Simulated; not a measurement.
**Bands, cutoff and cost in G0W0 for LiBH4 (P6_3mc)**

How do accuracy and time trade against each other in G0W0 on LiBH4 (P6_3mc)?

Method: G0W0 on PBE, plane waves, PAW.

### 1. Starting point

The structure is hexagonal, space group P6_3mc (No. 186). The conventional cell has a = 4.203 Å, b = 4.203 Å, c = 7.420 Å, α = 90.00°, β = 90.00°, γ = 120.00°. Nearest to Li lie 7 H at 1.91 to 2.11 Å and 3 B at 2.50 Å. Nearest to B lie 4 H at 1.22 Å and 3 Li at 2.50 Å. Nearest to H lie 1 B at 1.22 Å and 1 Li at 1.91 Å. H has 1 B at 1.22 Å nearest. Farther neighbours are not listed.

As a file:

```cif
data_structure
_symmetry_space_group_name_H-M 'P 1'
_symmetry_Int_Tables_number 1
_cell_length_a 4.2028
_cell_length_b 4.2028
_cell_length_c 7.4201
_cell_angle_alpha 90.000
_cell_angle_beta 90.000
_cell_angle_gamma 120.000
_cell_volume 113.51
loop_
_atom_site_label
_atom_site_type_symbol
_atom_site_fract_x
_atom_site_fract_y
_atom_site_fract_z
_atom_site_occupancy
Li1 Li 0.33333 0.66667 0.11395 1
Li2 Li 0.66667 0.33333 0.61395 1
B3 B 0.33333 0.66667 0.53560 1
B4 B 0.66667 0.33333 0.03560 1
H5 H 0.33333 0.66667 0.37128 1
H6 H 0.66667 0.33333 0.87128 1
H7 H 0.17516 0.35032 0.59138 1
H8 H 0.64968 0.82484 0.59138 1
H9 H 0.17516 0.82484 0.59138 1
H10 H 0.82484 0.64968 0.09138 1
H11 H 0.35032 0.17516 0.09138 1
H12 H 0.82484 0.17516 0.09138 1
```

The cell and positions are those that the Materials Project relaxed with its own functionals (PBE, PBE+U or r2SCAN), kept fixed. The default PAW set here is soft_2. Its files were made with PBE.

### 2. 167 empty bands, screening to 75 eV

Now the one-shot GW correction: screening in the RPA, then the self-energy of the levels asked for.

File input.yaml:

```yaml
crystal:
  lattice:
    - [4.2027826574, 0.0, 0.0]
    - [-2.1013913287, 3.6397165479, 0.0]
    - [0.0, 0.0, 7.42011763]
  atoms:
    - { symbol: Li, position: [0.33333333, 0.66666667, 0.11395377] }
    - { symbol: Li, position: [0.66666667, 0.33333333, 0.61395377] }
    - { symbol: B, position: [0.33333333, 0.66666667, 0.53559728] }
    - { symbol: B, position: [0.66666667, 0.33333333, 0.03559728] }
    - { symbol: H, position: [0.33333333, 0.66666667, 0.3712784] }
    - { symbol: H, position: [0.66666667, 0.33333333, 0.8712784] }
    - { symbol: H, position: [0.17516141, 0.35032282, 0.59138218] }
    - { symbol: H, position: [0.64967718, 0.82483859, 0.59138218] }
    - { symbol: H, position: [0.17516141, 0.82483859, 0.59138218] }
    - { symbol: H, position: [0.82483859, 0.64967718, 0.09138218] }
    - { symbol: H, position: [0.35032282, 0.17516141, 0.09138218] }
    - { symbol: H, position: [0.82483859, 0.17516141, 0.09138218] }
kpoints:
  mp_grid: { grid: [6, 6, 2] }
hamiltonian:
  xc: pbe
scf:
  occupations: { method: fixed }
gw:
  n_empty_bands: 167
  ecut_chi: 75.0
  qp_bands: [v4, c4]
  qp_kpoints: band_edges
  screening: { model: contour_deformation }
```

Command:

```
$ dft run input.yaml --threads 3 --pin off --max-ram 64512MiB --backend cuda --events-out ev --progress --plain --runs-dir out --devices 1 --max-vram 24GiB  # rebuilt from the run's record
```

Numbers of over 12 decimals in the logs are rounded to 6 here.

The log of the run:

```text
GPUs: using 1 of 1 available (devices: 1).
Engine: dft, x86_64-unknown-linux-gnu
Pseudopotentials: kind: paw
Pseudopotential: Li, paw, valence charge 3, recommended cutoff 420 eV (normal), Li.paw
Pseudopotential: B, paw, valence charge 3, recommended cutoff 420 eV (normal), B.paw
Pseudopotential: H, paw, valence charge 1, recommended cutoff 420 eV (normal), H.paw
Functional definition: PBE
  parameter kappa = 0.804
  parameter beta = 0.066725
  exchange = pbe_x(kappa = kappa, mu = beta*pi^2/3)
  correlation = pbe_c(beta = beta)
device memory: the entry about to start is reckoned to put 0.8 GiB on a device that reports 67.6 GiB free (of which the cap on the GPU budget leaves the run 24.0 GiB)
GPU FFT provider: cuFFT
GPU libraries: cuBLAS 13.8.2, cuFFT 12.4.0, cuSOLVER 12.3.4
Crystal: 12 atoms, lattice volume = 113.505 Å³
Basis set: ecut = 420 eV, 2191 PW (Γ)
Bands: 22, of which v1, the nominal top of the filled ones, is band 10 counted from 1 (9 counted from 0)
Symmetry: 12 space group operations
Space group: P63mc (ITA 186), of the structure as read, at distance tolerance 4.8e-5 Å
k-points: 14 of 72
Non-local potential: Li, projectors of the file, l = 0: 3, l = 1: 2, l = 2: 1
Non-local potential: B, projectors of the file, l = 0: 2, l = 1: 2, l = 2: 1
Non-local potential: H, projectors of the file, l = 0: 2, l = 1: 1
PAW form: soft (Blöchl's): semilocal exchange-correlation on the pseudo side does not see the compensation charge
PAW one-centre angular grid: Li, 110 points (default); XC on 64 Gauss nodes
PAW one-centre angular grid: B, 110 points (default); XC on 64 Gauss nodes
PAW one-centre angular grid: H, 110 points (default); XC on 64 Gauss nodes
Initial density: superposition of atomic densities (neutral atoms: chi_scale 0, normalization atom), corrected by the library's trained network
Initial wavefunctions: pseudopotential atomic-orbital guess
GPU buffer pool allocated for 45000 grid points (all kernels)
GPU transforms: local potential and band sums: pruned to the plane-wave sphere, on 30×30×50
Functional: x = pbe(κ = 0.804, μ = 0.219515), c = pbe(β = 0.066725)
SCF iter   1: F=—  HF=-851.887235 eV  |F-HF|=—  |Δ(HF+E_count)|=         —  Δρ=1.71e-3  dr2=3.27e-3  ethr=1.77e-3  ⟨swp⟩=4.8  Hψ=1359  notcnv=0  defer=129
preconditioner: auto → Resta (q_TF=auto, 2.043 Å⁻¹)  ε∞=2.3  [insulator: Δε(μ)=6.830 eV  Ē_g=12.394 eV  n_scr=22 (ndim 8)  ℏωp=13.9 eV  f_vac=0.091  ε∞_Penn≈2.3]
SCF iter   2: F=—  HF=-851.887655 eV  |F-HF|=—  |Δ(HF+E_count)|=   4.20e-4  Δρ=9.95e-4  dr2=9.90e-4  ethr=1.64e-5  ⟨swp⟩=2.0  Hψ=449  notcnv=0  defer=139
SCF iter   3: F=—  HF=-851.888710 eV  |F-HF|=—  |Δ(HF+E_count)|=   1.05e-3  Δρ=1.42e-4  dr2=2.73e-5  ethr=4.95e-6  ⟨swp⟩=2.0  Hψ=390  notcnv=0  defer=139
SCF iter   4: F=—  HF=-851.888750 eV  |F-HF|=—  |Δ(HF+E_count)|=   4.06e-5  Δρ=4.78e-5  dr2=2.34e-6  ethr=1.37e-7  ⟨swp⟩=2.0  Hψ=393  notcnv=0  defer=114
iter 5 did not close the SCF: its close was put off for the readings that it lacked (scf_convergence_deferred on its scf_iter line)
SCF iter   5: F=-851.888757 eV  HF=-851.888757 eV  |F-HF|=4.41e-8  |Δ(HF+E_count)|=   7.03e-6  Δρ=7.34e-6  dr2=5.72e-8  ethr=1.17e-8  ⟨swp⟩=2.0  Hψ=390  notcnv=0  defer=121
SCF iter   6: F=-851.888757 eV  HF=-851.888757 eV  |F-HF|=9.12e-9  |Δ(HF+E_count)|=   5.28e-8  Δρ=1.53e-6  dr2=3.39e-9  ethr=2.86e-10  ⟨swp⟩=6.8  Hψ=1738  notcnv=0
SCF 1 converged in 6 iterations: F = -851.888757 eV  dr2 = 3.39e-9
  greatest PAW one-centre occupation: 1.000 electrons in one spin orbital (limit 2), on the Li atom at site 1 (counted from 0), in its partial waves of l = 0
device memory: the entry about to start is reckoned to put 0.9 GiB (of the 0.9 GiB reckoned in all, the device holds 0.1 GiB already) on a device that reports 65.6 GiB free (of which the cap on the GPU budget leaves the run 23.9 GiB)
NSCF: frozen V_eff on 14 k-points, pencils in batches of 32, up to order 88
the band table was solved once the SCF had ended and its energy, with any forces and stress, was formed, with the checks that follow a solve (1442 applications of the Hamiltonian). They found nothing against the state; the energy, forces and stress were not computed again (output.eigenvalues in the input reference)
device memory: the entry about to start is reckoned to put 4.3 GiB on a device that reports 66.4 GiB free (of which the cap on the GPU budget leaves the run 24.0 GiB)
NSCF: frozen V_eff on 14 k-points
G₀W₀ screening: q 1/14
[... further progress lines ...]
SCF converged after 6 iterations
Free energy (F): -851.888757 eV
Harris-Foulkes:  -851.888757 eV  (|F-HF|=9.12e-9)
Internal energy: -851.888757 eV  (E = F + TS)
E sigma→0 (E₀):  -851.888757 eV
Fermi energy:    -2.924752 eV
--- Per-component energies (eV) ---
  E_band       = -266.192551
  E_kinetic    = 254.360444
  E_local      = -623.584565  (includes V_loc(G=0)·N_el)
  E_nonlocal   = -30.703336
  E_hartree    = 184.313344
  E_xc         = -159.069995
  E_vxc        = -198.220934  (∫ρ·V_xc dr)
  E_paw        = -203.955698  (= ΣΔE_a)
  E_vpaw       = -36.660706  (= ΣTr[D̂ρ^β])
  E_aug_tail   = -0.010565  (compensation charges beyond the density's cutoff)
  E_ewald      = -273.238385
  E_smearing   = -0.000000  (= −TS)
  E_closure    = -0.000000  (closes the sum)
  Σ components = -851.888757   (vs F -851.888757, Δ=0.00e0)
--- Band table (eV; the first three rows and the last of 14) ---
  k-point 0: bands = [... 6 lower, -2.9469, -2.9469, -2.9248, -2.9248, 4.0042, 4.7129, 5.3719, 5.4454, ... 8 higher]
  k-point 1: bands = [... 6 lower, -2.9353, -2.9353, -2.9353, -2.9353, 4.5719, 4.5719, 5.5106, 5.5106, ... 8 higher]
  k-point 2: bands = [... 6 lower, -3.3525, -3.1267, -3.1060, -2.9999, 4.3055, 4.6986, 5.3222, 5.5430, ... 8 higher]
  k-point 13: bands = [... 6 lower, -4.0086, -4.0086, -3.2277, -3.2277, 4.8545, 4.8545, 5.6554, 5.6554, ... 8 higher]
--- G₀W₀: contour deformation, 5 samples at zero and on the imaginary axis and 1 off it, 72 q-points, 167 empty bands' worth ---
  eigenvalues of the whole cell's RPA ε∞ on this k-mesh (on a slab, of 1 + 4πα/V) = 2.1477, 2.2769, 2.2769; static W/v taken at q = 0 is 0.452284
  bands read: the sum over 177 bands ends inside a degenerate multiplet in 8 slots, whose members it reads at an even weight; the widest, k=0: bands 177 to 178 (counted from 1) at 1/2 each
  gw.qp_kpoints: band_edges: 14 of 14 stored k-points solved, in 1 pass; an edge of the gap read off the rows below is read off those points alone
    ik  band        ε_KS         Σx   Σc(E_QP)       V_xc       Z   E_QP_lin       E_QP  E_QP is
     0     7     -2.9469   -17.1159     2.3618   -12.9830  0.8079    -4.7510    -4.7180  root
     0     8     -2.9469   -17.1159     2.3618   -12.9830  0.8079    -4.7510    -4.7180  root
     0     9     -2.9248   -17.1559     2.3719   -13.0123  0.8079    -4.7294    -4.6964  root
     0    10     -2.9248   -17.1559     2.3719   -13.0123  0.8079    -4.7294    -4.6964  root
     0    11      4.0042    -4.3275    -3.1668    -8.5594  0.8467     5.0786     5.0693  root
     0    12      4.7129    -3.7466    -3.0364    -7.7217  0.8523     5.6587     5.6515  root
     0    13      5.3719    -3.7385    -3.3167    -8.3133  0.8469     6.6437     6.6300  root
     0    14      5.4454    -3.7017    -3.2755    -8.3007  0.8480     6.7841     6.7689  root
     1     7     -2.9353   -17.1380     2.3672   -12.9993  0.8079    -4.7397    -4.7067  root
     1     8     -2.9353   -17.1380     2.3672   -12.9993  0.8079    -4.7397    -4.7067  root
     1     9     -2.9353   -17.1380     2.3672   -12.9993  0.8079    -4.7397    -4.7067  root
     1    10     -2.9353   -17.1380     2.3672   -12.9993  0.8079    -4.7397    -4.7067  root
     1    11      4.5719    -3.8217    -3.0513    -7.8219  0.8504     5.5283     5.5208  root
     1    12      4.5719    -3.8217    -3.0513    -7.8219  0.8504     5.5283     5.5208  root
     1    13      5.5106    -3.5859    -3.2956    -8.1947  0.8483     6.8388     6.8238  root
     1    14      5.5106    -3.5859    -3.2956    -8.1947  0.8483     6.8388     6.8238  root
     2     7     -3.3525   -16.9026     2.4450   -12.6249  0.8055    -5.2227    -5.1852  root
     2     8     -3.1267   -16.9484     2.3876   -12.7606  0.8072    -4.9617    -4.9267  root
     2     9     -3.1060   -17.0753     2.4320   -12.7909  0.8061    -4.9967    -4.9584  root
     2    10     -2.9999   -17.1072     2.3795   -12.9503  0.8074    -4.8108    -4.7772  root
     2    11      4.3055    -4.1957    -3.1909    -8.4801  0.8462     5.4090     5.3989  root
     2    12      4.6986    -3.5243    -3.0008    -7.4918  0.8528     5.6730     5.6653  root
     2    13      5.3222    -3.9672    -3.3457    -8.6148  0.8449     6.6389     6.6241  root
     2    14      5.5430    -3.8613    -3.3067    -8.3971  0.8458     6.7855     6.7722  root
[...]
13     7     -4.0086   -16.4887     2.5782   -11.9239  0.8017    -6.0452    -5.9953  root
    13     8     -4.0086   -16.4887     2.5782   -11.9239  0.8017    -6.0452    -5.9953  root
    13     9     -3.2277   -16.9618     2.4235   -12.6948  0.8057    -5.1093    -5.0713  root
    13    10     -3.2277   -16.9618     2.4235   -12.6948  0.8057    -5.1093    -5.0713  root
    13    11      4.8545    -2.8191    -3.0615    -6.8184  0.8544     5.7998     5.7923  root
    13    12      4.8545    -2.8191    -3.0615    -6.8184  0.8544     5.7998     5.7923  root
    13    13      5.6554    -3.2069    -3.2270    -7.4501  0.8472     6.6810     6.6716  root
    13    14      5.6554    -3.2069    -3.2270    -7.4501  0.8472     6.6810     6.6716  root
```

It took 7.7 s on 1 × NVIDIA H100 80GB HBM3 (shared by 3 runs) with 3 threads of AMD EPYC 7R13 (Zen 3), shared host; peak memory 1.2 GiB; 9.5 s of CPU time.

This step gave:

- bands summed: 177
- RPA ε∞ on this mesh (eigenvalues): 2.148, 2.277, 2.277
- plane waves in the screening matrix: 149
- q-points in the mesh: 72
- G0W0 gap on the mesh: 9.501 eV
- k of the valence top: 0, 0, 0
- k of the conduction bottom: 0, -0.5, 0
- starting gap on the mesh: 6.831 eV
- Z at the valence top: 0.8079
- Z at the conduction bottom: 0.8560
- least direct G0W0 gap on the computed points: 9.766 eV

The gap on the mesh goes from 6.83 eV to 9.50 eV, a correction of +2.67 eV. Between the two edge states, bare exchange in place of the xc potential would open the gap by 7.98 eV, and correlation takes back 5.31 eV.

### 3. 473 empty bands, screening to 150 eV

Another rung: the empty bands reach about as high as the screening cutoff, so the two stay in balance.

Changes to input.yaml since step 2:

```diff
@@ -25,4 +25,4 @@
 gw:
-  n_empty_bands: 167
-  ecut_chi: 75.0
+  n_empty_bands: 473
+  ecut_chi: 150.0
   qp_bands: [v4, c4]
```

The log of the run:

```text
GPUs: using 1 of 1 available (devices: 1).
[...]
GPU FFT provider: cuFFT
GPU libraries: cuBLAS 13.8.2, cuFFT 12.4.0, cuSOLVER 12.3.4
Crystal: 12 atoms, lattice volume = 113.505 Å³
Basis set: ecut = 420 eV, 2191 PW (Γ)
Bands: 22, of which v1, the nominal top of the filled ones, is band 10 counted from 1 (9 counted from 0)
Symmetry: 12 space group operations
[...]
k-points: 14 of 72
[...]
GPU buffer pool allocated for 45000 grid points (all kernels)
[...]
SCF iter   1: F=—  HF=-851.887235 eV  |F-HF|=—  |Δ(HF+E_count)|=         —  Δρ=1.71e-3  dr2=3.27e-3  ethr=1.77e-3  ⟨swp⟩=4.8  Hψ=1359  notcnv=0  defer=129
[...]
SCF iter   6: F=-851.888757 eV  HF=-851.888757 eV  |F-HF|=9.12e-9  |Δ(HF+E_count)|=   5.28e-8  Δρ=1.53e-6  dr2=3.39e-9  ethr=2.86e-10  ⟨swp⟩=6.8  Hψ=1738  notcnv=0
SCF 1 converged in 6 iterations: F = -851.888757 eV  dr2 = 3.39e-9
[...]
NSCF: frozen V_eff on 14 k-points, pencils in batches of 32, up to order 88
[...]
NSCF: frozen V_eff on 14 k-points
G₀W₀ screening: q 1/14
[... further progress lines ...]
SCF converged after 6 iterations
Free energy (F): -851.888757 eV
[...]
Internal energy: -851.888757 eV  (E = F + TS)
E sigma→0 (E₀):  -851.888757 eV
Fermi energy:    -2.924752 eV
[...]
--- Band table (eV; the first three rows and the last of 14) ---
  k-point 0: bands = [... 6 lower, -2.9469, -2.9469, -2.9248, -2.9248, 4.0042, 4.7129, 5.3719, 5.4454, ... 8 higher]
  k-point 1: bands = [... 6 lower, -2.9353, -2.9353, -2.9353, -2.9353, 4.5719, 4.5719, 5.5106, 5.5106, ... 8 higher]
  k-point 2: bands = [... 6 lower, -3.3525, -3.1267, -3.1060, -2.9999, 4.3055, 4.6986, 5.3222, 5.5430, ... 8 higher]
  k-point 13: bands = [... 6 lower, -4.0086, -4.0086, -3.2277, -3.2277, 4.8545, 4.8545, 5.6554, 5.6554, ... 8 higher]
[...]
0     7     -2.9469   -17.1159     2.0379   -12.9830  0.8041    -5.0893    -5.0419  root
     0     8     -2.9469   -17.1159     2.0379   -12.9830  0.8041    -5.0893    -5.0419  root
     0     9     -2.9248   -17.1559     2.0455   -13.0123  0.8040    -5.0702    -5.0228  root
     0    10     -2.9248   -17.1559     2.0455   -13.0123  0.8040    -5.0702    -5.0228  root
     0    11      4.0042    -4.3275    -3.2882    -8.5594  0.8461     4.9551     4.9479  root
     0    12      4.7129    -3.7466    -3.1530    -7.7217  0.8513     5.5403     5.5349  root
     0    13      5.3719    -3.7385    -3.4259    -8.3133  0.8464     6.5320     6.5208  root
     0    14      5.4454    -3.7017    -3.3878    -8.3007  0.8474     6.6691     6.6565  root
[...]
13    11      4.8545    -2.8191    -3.1455    -6.8184  0.8540     5.7144     5.7083  root
    13    12      4.8545    -2.8191    -3.1455    -6.8184  0.8540     5.7144     5.7083  root
    13    13      5.6554    -3.2069    -3.3268    -7.4501  0.8468     6.5793     6.5718  root
    13    14      5.6554    -3.2069    -3.3268    -7.4501  0.8468     6.5793     6.5718  root
```

The job ended after 22 s (1 × NVIDIA H100 80GB HBM3 (shared by 3 runs) with 3 threads; peak memory 1.8 GiB).

Numbers from this step:

| Property | Result |
| --- | --- |
| bands summed | 483 |
| RPA ε∞ on this mesh (eigenvalues) | 2.135, 2.267, 2.267 |
| plane waves in the screening matrix | 489 |
| q-points in the mesh | 72 |
| G0W0 gap on the mesh | 9.740 eV |
| k of the valence top | 0, 0, 0 |
| k of the conduction bottom | 0, -0.5, 0 |
| starting gap on the mesh | 6.831 eV |
| Z at the valence top | 0.8040 |
| Z at the conduction bottom | 0.8555 |
| least direct G0W0 gap on the computed points | 9.971 eV |

Against the run with 6×6×2 mesh, 167 empty bands, screening to 75 eV, the gap moves by +0.24 eV.

### 4. Changing the frequency model: 6×6×2 mesh, 473 empty bands, screening to 150 eV, plasmon pole

A plasmon pole stands in for the full frequency dependence of the screening; this run shows what that costs in accuracy.

Changes to input.yaml since step 3:

```diff
@@ -29,2 +29,2 @@
   qp_kpoints: band_edges
-  screening: { model: contour_deformation }
+  screening: { model: godby_needs }
```

The log of the run:

```text
GPUs: using 1 of 1 available (devices: 1).
[...]
GPU FFT provider: cuFFT
GPU libraries: cuBLAS 13.8.2, cuFFT 12.4.0, cuSOLVER 12.3.4
Crystal: 12 atoms, lattice volume = 113.505 Å³
Basis set: ecut = 420 eV, 2191 PW (Γ)
Bands: 22, of which v1, the nominal top of the filled ones, is band 10 counted from 1 (9 counted from 0)
Symmetry: 12 space group operations
[...]
k-points: 14 of 72
[...]
0    14      5.4454    -3.7017    -3.3333    -8.3007  0.8492     6.7218     6.7111  root
[...]
13    11      4.8545    -2.8191    -3.1077    -6.8184  0.8564     5.7515     5.7461  root
    13    12      4.8545    -2.8191    -3.1077    -6.8184  0.8564     5.7515     5.7461  root
    13    13      5.6554    -3.2069    -3.2783    -7.4501  0.8498     6.6273     6.6203  root
    13    14      5.6554    -3.2069    -3.2783    -7.4501  0.8498     6.6273     6.6203  root
[key lines of the parts left out:]
SCF converged after 6 iterations
Free energy (F): -851.888757 eV
Fermi energy:    -2.924752 eV
```

Run time: 39 s. Hardware: 1 × NVIDIA H100 80GB HBM3 (shared by 3 runs) with 3 threads; peak memory 3.9 GiB; 78 s of CPU time.

Numbers from this step:

```
bands summed                                 : 483
plasmon-pole fit frequency                   : 15.59 eV
RPA ε∞ on this mesh (eigenvalues)            : 2.135, 2.267, 2.267
plane waves in the screening matrix          : 489
G0W0 gap on the mesh                         : 9.689 eV
k of the valence top                         : 0, 0, 0
k of the conduction bottom                   : 0, -0.5, 0
starting gap on the mesh                     : 6.831 eV
least direct G0W0 gap on the computed points : 9.929 eV
```

Against the run with 6×6×2 mesh, 473 empty bands, screening to 150 eV, the gap moves by −0.05 eV.

### 5. The runs together

Times are wall times on 1 × NVIDIA H100 80GB HBM3 (shared by 3 runs) with 3 threads of AMD EPYC 7R13 (Zen 3), shared host, good to a factor of about two.

```
 mesh        files            frequency  bands summed  cutoff (eV)  start (eV)  G0W0 (eV)   time  host memory (GiB)
6×6×2  default PAW  contour deformation           177           75       6.831      9.501  7.7 s                1.2
6×6×2  default PAW  contour deformation           483          150       6.831      9.740   22 s                1.8
6×6×2  default PAW         plasmon pole           483          150       6.831      9.689   39 s                3.9
```

The parts of the quasiparticle energy at the two band edges (eV; QP = start + Σx + Σc − Vxc):

```
      run               edge  start      Σx     Σc     Vxc     Z     QP
177 bands        valence top  -2.92  -17.16   2.37  -13.01  0.81  -4.70
177 bands  conduction bottom   3.91   -3.41  -2.94   -7.24  0.86   4.80
483 bands        valence top  -2.92  -17.16   2.05  -13.01  0.80  -5.02
483 bands  conduction bottom   3.91   -3.41  -3.03   -7.24  0.86   4.72
```

### 6. Outcome

```
177 bands, 75 eV                    : 9.501 eV
483 bands, 150 eV                   : 9.740 eV
estimated limit in bands and cutoff : 9.88 eV
mesh and start                      : 6×6×2, PBE
```

**Reading.** A line in one over the bands through the two rungs gives 9.88 eV, +0.14 eV from the top rung; with two points alone it is an unchecked estimate. The rungs stand 0.38 eV (177 bands) and 0.14 eV (483 bands) from it. From 177 to 483 bands the gap moves by +0.24 eV while the time grows 2.8-fold. Σc changes by −0.33 eV at the valence top and −0.09 eV at the conduction bottom, so the valence edge carries most of the change. The plasmon-pole model gives −0.05 eV against contour deformation, 2 % of the correction, and saved no time in this program. The 6×6×2 mesh misses a band edge: over a band path and its finer mesh (run apart) the PBE gap is 6.80 eV, so the G0W0 gap over the zone may lie about 0.03 eV below its value on the mesh. The 6×6×2 mesh is coarse for this cell (its supercell is 15 Å along the shortest edge). The RPA ε∞ on it, from the PBE start, is 2.13 and 2.27; such meshes misread the long-range screening, most where the gap is narrow.

[Paths, hosts, dates, memory and timing lines, banners, echoed tables and standing remarks are left out of the program output.]

[Logs are printed without paths, hosts, clocks, repeated set-up lines and the standing remarks that a program may print on its own settings, such as how far it seeks lower states.]

[Runs of the session that timed out or met a known fault of the program may be left out.]

[Cells called generated may have been cut or substituted from an entry of the Crystallography Open Database or the Materials Project.]

[Hosts, paths, dates, database ids (printed as entryN), source tags and the programs' standing remarks are cut or masked in the printed files.]
